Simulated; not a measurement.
# Bilayer H-WTe2: surface electronic structure, part 3 of 3

Wanted: the bands by layer, the work function or ionisation potential, and valence spectra of bilayer H-WTe2.

DFT, PBEsol, plane-wave PAW, default files, scalar-relativistic (the session's first sound run).

So far, gap on the k-mesh (eV): step 3 (relaxing the atoms) 0.522.

### Step 4. Bands by layer (continued)

Regions along c: top from 15.4 to 22.1 Å, middle from 10.6 to 15.4 Å.

States with weight above 0.08 nearest the zero at K of the zone, within the window kept, -6.6 to 3.3 eV (levels that the program groups as degenerate share a row):

```
E (eV)  weight, total  weight, top  weight, middle
 -4.43           1.00         0.28            0.43
 -4.08           2.00         0.64            0.71
 -3.36           2.00         0.71            0.59
 -2.21           2.00         0.65            0.70
 -0.62           1.00         0.42            0.15
 -0.39           1.00         0.45            0.10
  0.52           2.00         0.93            0.15
  1.28           1.00         0.35            0.30
  2.12           1.00         0.40            0.21
  2.32           2.00         0.83            0.33
```

States with weight above 0.08 nearest the zero at Γ of the zone, within the window kept, -6.6 to 3.3 eV (levels that the program groups as degenerate share a row):

```
E (eV)  weight, total  weight, top  weight, middle
 -2.42           2.00         0.85            0.30
 -2.40           2.00         0.87            0.27
 -1.54           1.00         0.42            0.16
 -1.47           2.00         0.77            0.45
 -1.43           2.00         0.78            0.43
 -0.99           1.00         0.41            0.18
  0.00           1.00         0.23            0.53
  2.47           2.00         0.42            1.16
  2.63           2.00         0.68            0.63
  2.82           2.00         0.85            0.29
```

States with weight above 0.08 nearest the zero at M of the zone, within the window kept, -6.6 to 3.3 eV (levels that the program groups as degenerate share a row):

```
E (eV)  weight, total  weight, top  weight, middle
 -2.12           1.00         0.34            0.32
 -1.49           1.00         0.42            0.15
 -1.38           1.00         0.39            0.22
 -1.23           1.00         0.31            0.39
 -0.96           1.00         0.31            0.38
  1.20           1.00         0.47            0.06
  1.24           1.00         0.47            0.06
  1.51           1.00         0.44            0.12
  1.61           1.00         0.47            0.06
  2.30           1.00         0.34            0.32
```

The largest force component on a free atom is 0.113 eV/Å. The relaxation held a dispersion term that this run leaves out, so the two needn't agree; the term doesn't enter the levels.

### Step 5. With spin–orbit coupling

This step: DFT, PBEsol, plane-wave PAW, default files, with spin-orbit coupling.

Spin–orbit coupling splits and shifts levels of heavy atoms, so the bands are solved again with spinors.

Input file input.yaml:

```yaml
crystal:
  lattice:
    - [3.561546648, 0.0, 0.0]
    - [-1.780773324, 3.084389874, 0.0]
    - [0.0, 0.0, 26.0111509653]
  atoms:
    - { symbol: Te, position: [0.3333333333, 0.6666666667, 0.6948652707] }
    - { symbol: W, position: [0.6666666667, 0.3333333333, 0.6265797047] }
    - { symbol: Te, position: [0.3333333333, 0.6666666667, 0.5581778784] }
    - { symbol: Te, position: [0.6666666667, 0.3333333333, 0.4418221216] }
    - { symbol: W, position: [0.3333333333, 0.6666666667, 0.3734202953] }
    - { symbol: Te, position: [0.6666666667, 0.3333333333, 0.3051347293] }
kpoints:
  mp_grid: { grid: [12, 12, 1] }
  band_path:
    path:
      - [0.3333333333333, 0.3333333333333, 0.0]
      - [0.0, 0.0, 0.0]
      - [0.5, 0.0, 0.0]
      - [0.3333333333333, 0.3333333333333, 0.0]
    npoints: 20
scf:
  occupations: { method: fermi_dirac, width: 0.02 }
  n_extra_bands: 18
hamiltonian:
  xc: pbesol
  pseudopotentials: { kind: paw_fr }
output:
  forces: true
  write_potential: true
  volumetric_format: []
  fatbands: true
magnetization:
  noncollinear: true
  spin_orbit: true
```

Launch:

```bash
$ dft run input.yaml --threads 2 --pin off --max-ram 6144MiB --backend cpu --events-out ev --progress --plain --runs-dir out
```

Numbers of over 12 decimals in the logs are rounded to 6 here.

Output:

```text
[...]
non-collinear run that drives no moment, with spin-orbit: no starting moment large enough to seed its density (crystal.atoms[].spin), no starting occupations that ask for one, no magnetisation constraint and no magnetic field, so the semilocal B_xc is pinned to zero
Crystal: 6 atoms, lattice volume = 285.738 Å³
Basis set: ecut = 420 eV, 5529 PW (Γ), exchange–correlation on 48×48×360 points (8 copies of the dense FFT grid, shifted against one another)
Bands: 110, of which v1, the nominal top of the filled ones, is band 92 counted from 1 (91 counted from 0)
Symmetry: 12 space group operations + 12 with time reversal
[...]
k-points: 19 of 144
Projection manifold: j_resolved (fully-relativistic pseudo-atomic orbitals)
[...]
SCF iter   1: F=—  HF=-48179.187998 eV  |F-HF|=—  |Δ(HF+E_count)|=         —  Δρ=2.13e-2  dr2=4.22e0  dr2_m=0.00e0 (ungated)  ethr=3.10e-3  |M|=0.00e0 ∫|m|=0.00e0 μB  |m|>n=0.0e0 m-floor=0.0e0 τ_xc=0.0e0  β_m=0.30  ⟨swp⟩=9.2  Hψ=5843  notcnv=0  defer=18
[...]
spin=Noncollinear: Resta preconditioning applied to the charge; magnetization (m_x, m_y, m_z) channels mix plain (no charge-response kernel on spin).
SCF iter   2: F=—  HF=-48178.639011 eV  |F-HF|=—  |Δ(HF+E_count)|=   5.49e-1  Δρ=1.49e-2  dr2=1.03e0  dr2_m=0.00e0 (ungated)  ethr=3.10e-3  |M|=0.00e0 ∫|m|=0.00e0 μB  |m|>n=0.0e0 m-floor=0.0e0 τ_xc=0.0e0  β_m=0.44  ⟨swp⟩=2.0  Hψ=1275  notcnv=0  defer=196
[...]
SCF iter  10: F=-48178.379824 eV  HF=-48178.379824 eV  |F-HF|=4.64e-8  |Δ(HF+E_count)|=   9.78e-8  Δρ=2.32e-6  dr2=8.62e-8  dr2_m=0.00e0 (ungated)  ethr=1.09e-10  |M|=0.00e0 ∫|m|=0.00e0 μB  |m|>n=0.0e0 m-floor=0.0e0 τ_xc=0.0e0  ⟨swp⟩=19.2  Hψ=9511  notcnv=0
SCF 1 converged in 10 iterations: F = -48178.379824 eV  dr2 = 8.62e-8
[...]
SCF converged after 10 iterations
Magnetization: |M| = 0.0000 μB,  M = (+0.0000, +0.0000, +0.0000) μB
Absolute magnetization: 0.0000 μB (∫|m|)
  site 0: m = (+0.0000, +0.0000, +0.0000) μB, |m| = 0.0000 μB  (R = 1.12 Å)
  site 1: m = (+0.0000, +0.0000, +0.0000) μB, |m| = 0.0000 μB  (R = 1.12 Å)
  site 2: m = (+0.0000, +0.0000, +0.0000) μB, |m| = 0.0000 μB  (R = 1.12 Å)
  site 3: m = (+0.0000, +0.0000, +0.0000) μB, |m| = 0.0000 μB  (R = 1.12 Å)
  site 4: m = (+0.0000, +0.0000, +0.0000) μB, |m| = 0.0000 μB  (R = 1.12 Å)
  site 5: m = (+0.0000, +0.0000, +0.0000) μB, |m| = 0.0000 μB  (R = 1.12 Å)
Free energy (F): -48178.379824 eV
[...]
Internal energy: -48178.379823 eV  (E = F + TS)
E sigma→0 (E₀):  -48178.379824 eV
Entropy (-TS):   -0.000000 eV (-0.000 meV/atom)
Fermi energy:    5.073401 eV
[...]
--- Forces (eV/Å), atoms counted from 1 ---
  atom   1  Te     0.00000000     0.00000000     0.12216839
  atom   2  W     -0.00000000    -0.00000000     0.08798473
  atom   3  Te    -0.00000000     0.00000000     0.03986112
  atom   4  Te     0.00000000    -0.00000000    -0.03986112
  atom   5  W     -0.00000000     0.00000000    -0.08798473
  atom   6  Te     0.00000000    -0.00000000    -0.12216839
  max |Σ_I F_I| component: 1.39e-17 eV/Å
--- Band table (eV; the first three rows and the last of 19) ---
  k-point 0: bands = [... 88 lower, 3.9611, 3.9611, 4.8651, 4.8651, 6.9583, 6.9583, 7.0841, 7.0841, ... 14 higher]
  k-point 1: bands = [... 88 lower, 3.9580, 3.9580, 4.7027, 4.7027, 6.8801, 6.8801, 6.9527, 6.9527, ... 14 higher]
  k-point 2: bands = [... 88 lower, 3.8485, 3.8485, 4.1860, 4.1860, 6.4277, 6.4277, 6.5924, 6.5924, ... 14 higher]
  k-point 18: bands = [... 88 lower, 4.0723, 4.0723, 4.6085, 4.6085, 5.2974, 5.2974, 5.3448, 5.3448, ... 14 higher]
```

The job ended after 8.3 min (2 threads of Arm Neoverse V1, shared host; peak memory 2.2 GiB; 16 min of CPU time).

Numbers from this step:

```yaml
free_energy: -48178.3798 eV
fermi_energy: 5.073 eV
gap_on_the_k_mesh: 0.4323 eV
gap_on_the_path: 0.4323 eV
least_direct_gap_on_the_path: 0.6888 eV
valence_top_on_path: 0 eV
ionisation_potential_upper_face: 4.312 eV
upper_vacuum_level_less_the_lowest_empty_level_kohn_sham_affinity: 3.880 eV
ionisation_potential_lower_face: 4.312 eV
```

Electronic bands along the path, in eV, zero at the valence-band maximum; v1 is the highest filled band, c1 the lowest empty one:

```
  point     v4     v3     v2     v1    c1    c2    c3    c4
      K  -0.79  -0.79  -0.26  -0.26  0.43  0.43  0.48  0.48
halfway  -1.20  -1.20  -0.96  -0.96  0.70  0.70  1.15  1.15
      Γ  -0.90  -0.90   0.00   0.00  2.09  2.09  2.22  2.22
halfway  -1.31  -1.31  -1.20  -1.20  1.13  1.13  1.45  1.45
      M  -1.14  -1.14  -0.94  -0.94  1.06  1.06  1.11  1.11
halfway  -1.07  -1.07  -0.62  -0.62  0.90  0.90  1.12  1.12
      K  -0.79  -0.79  -0.26  -0.26  0.43  0.43  0.48  0.48
```

The two runs compared:

```
                                                                quantity  this run  base run  difference
                                   ionisation potential, upper face (eV)     4.312    4.3822     -0.0702
upper vacuum level less the lowest empty level (Kohn–Sham affinity) (eV)    3.8797    3.8606      0.0191
                                                  gap on the k-mesh (eV)   0.43229   0.52157     -0.0893
```

The two runs differ clearly in the gap on the k-mesh: 0.432 eV against 0.522 eV.

### Step 6. Spin texture

Spinor states on a small grid round the zone centre. With an inversion centre and no moments every level is a pair of opposite spins, so no net spin is expected.

input.yaml, as its differences from that of step 5:

```diff
@@ -16,7 +16,12 @@
     path:
-      - [0.3333333333333, 0.3333333333333, 0.0]
-      - [0.0, 0.0, 0.0]
-      - [0.5, 0.0, 0.0]
-      - [0.3333333333333, 0.3333333333333, 0.0]
-    npoints: 20
+      - [-0.1417094, -0.0518693, 0.0]
+      - [-0.1062821, -0.0695829, 0.0]
+      - [-0.0708547, -0.0872966, 0.0]
+      - [-0.0354274, -0.1050103, 0.0]
+      - [0.0, -0.122724, 0.0]
+      - [0.0354274, -0.1404377, 0.0]
+      # [... 73 more points ...]
+      - [0.1062821, 0.0695829, 0.0]
+      - [0.1417094, 0.0518693, 0.0]
+    npoints: 1
 scf:
```

Output:

```text
[...]
Crystal: 6 atoms, lattice volume = 285.738 Å³
Basis set: ecut = 420 eV, 5529 PW (Γ), exchange–correlation on 48×48×360 points (8 copies of the dense FFT grid, shifted against one another)
Bands: 110, of which v1, the nominal top of the filled ones, is band 92 counted from 1 (91 counted from 0)
Symmetry: 12 space group operations + 12 with time reversal
[...]
k-points: 19 of 144
Projection manifold: j_resolved (fully-relativistic pseudo-atomic orbitals)
[...]
SCF iter   1: F=—  HF=-48179.187998 eV  |F-HF|=—  |Δ(HF+E_count)|=         —  Δρ=2.13e-2  dr2=4.22e0  dr2_m=0.00e0 (ungated)  ethr=3.10e-3  |M|=0.00e0 ∫|m|=0.00e0 μB  |m|>n=0.0e0 m-floor=0.0e0 τ_xc=0.0e0  β_m=0.30  ⟨swp⟩=9.2  Hψ=5843  notcnv=0  defer=18
[...]
SCF iter  10: F=-48178.379824 eV  HF=-48178.379824 eV  |F-HF|=4.64e-8  |Δ(HF+E_count)|=   9.78e-8  Δρ=2.32e-6  dr2=8.62e-8  dr2_m=0.00e0 (ungated)  ethr=1.09e-10  |M|=0.00e0 ∫|m|=0.00e0 μB  |m|>n=0.0e0 m-floor=0.0e0 τ_xc=0.0e0  ⟨swp⟩=19.2  Hψ=9511  notcnv=0
SCF 1 converged in 10 iterations: F = -48178.379824 eV  dr2 = 8.62e-8
[...]
SCF converged after 10 iterations
Magnetization: |M| = 0.0000 μB,  M = (+0.0000, +0.0000, +0.0000) μB
Absolute magnetization: 0.0000 μB (∫|m|)
  site 0: m = (+0.0000, +0.0000, +0.0000) μB, |m| = 0.0000 μB  (R = 1.12 Å)
  site 1: m = (+0.0000, +0.0000, +0.0000) μB, |m| = 0.0000 μB  (R = 1.12 Å)
  site 2: m = (+0.0000, +0.0000, +0.0000) μB, |m| = 0.0000 μB  (R = 1.12 Å)
  site 3: m = (+0.0000, +0.0000, +0.0000) μB, |m| = 0.0000 μB  (R = 1.12 Å)
  site 4: m = (+0.0000, +0.0000, +0.0000) μB, |m| = 0.0000 μB  (R = 1.12 Å)
  site 5: m = (+0.0000, +0.0000, +0.0000) μB, |m| = 0.0000 μB  (R = 1.12 Å)
Free energy (F): -48178.379824 eV
[...]
Internal energy: -48178.379823 eV  (E = F + TS)
E sigma→0 (E₀):  -48178.379824 eV
Entropy (-TS):   -0.000000 eV (-0.000 meV/atom)
Fermi energy:    5.073401 eV
[...]
--- Forces (eV/Å), atoms counted from 1 ---
  atom   1  Te     0.00000000     0.00000000     0.12216839
  atom   2  W     -0.00000000    -0.00000000     0.08798473
  atom   3  Te    -0.00000000     0.00000000     0.03986112
  atom   4  Te     0.00000000    -0.00000000    -0.03986112
  atom   5  W     -0.00000000     0.00000000    -0.08798473
  atom   6  Te     0.00000000    -0.00000000    -0.12216839
  max |Σ_I F_I| component: 1.39e-17 eV/Å
--- Band table (eV; the first three rows and the last of 19) ---
  k-point 0: bands = [... 88 lower, 3.9611, 3.9611, 4.8651, 4.8651, 6.9583, 6.9583, 7.0841, 7.0841, ... 14 higher]
  k-point 1: bands = [... 88 lower, 3.9580, 3.9580, 4.7027, 4.7027, 6.8801, 6.8801, 6.9527, 6.9527, ... 14 higher]
  k-point 2: bands = [... 88 lower, 3.8485, 3.8485, 4.1860, 4.1860, 6.4277, 6.4277, 6.5924, 6.5924, ... 14 higher]
  k-point 18: bands = [... 88 lower, 4.0723, 4.0723, 4.6085, 4.6085, 5.2974, 5.2974, 5.3448, 5.3448, ... 14 higher]
```

Run time: 10 min. Hardware: 2 threads; peak memory 2.6 GiB.

The spin that the program lists for each member of a degenerate pair is arbitrary, and the pair's sum vanishes, so no texture is drawn.

### Step 7. Summary of results

| Quantity | Value |
| --- | --- |
| ionisation potential | 4.38 eV |
| electron affinity (Kohn–Sham) | 3.86 eV |

In words: The valence top of bilayer H-WTe2 lies 4.38 eV below the vacuum and the lowest empty level 3.86 eV without spin–orbit coupling (4.31 and 3.88 eV with it). The gap on the path is indirect, from Γ to K; with spin–orbit coupling it is indirect, from Γ to K, 0.43 eV. At 21.2 eV the valence spectrum has its highest listed peaks within 10.8 eV at 1.1 eV (W 5d), 2.1 eV (W 5d), 3.1 eV (W 5d), 3.9 eV (W 5d) and 5.2 eV (W 5d). At 1486.7 eV the valence spectrum has its highest listed peaks within 13 eV at 1.1 eV (W 5d), 2.1 eV (W 5d), 3.1 eV (W 5d), 3.9 eV (W 5d) and 4.3 eV (mixed, W 5d leading). The shell named is the one with most of the intensity, cross sections included, not always the one with most states there. In the main run, from 1486.7 eV towards hard X-rays the Te 5s share grows by 9 points, as its cross section falls more slowly with photon energy than those of the shells it gains on. With spin-orbit coupling on, the ionisation potential moves from 4.38 to 4.31 eV. The structure comes from a computed Materials Project entry, not from a measurement. This polytype is metastable: WTe2 sheets take the distorted T′ form. The in-plane lattice is the parent's, not this functional's own, and band edges are sensitive to such strain. The affinity uses the Kohn–Sham gap, which is too small, so the true affinity is lower and the true ionisation potential usually higher.

[Logs are printed without paths, hosts, clocks, repeated set-up lines and the standing remarks that a program may print on its own settings, such as how far it seeks lower states.]

[Hosts, paths, dates, database ids (printed as entryN), source tags and the programs' standing remarks are cut or masked in the printed files.]

[Maps of the electrostatic potential energy from the program leave out the sawtooth potential of an applied field or a dipole correction, so their vacuum need not be flat; work functions include it.]
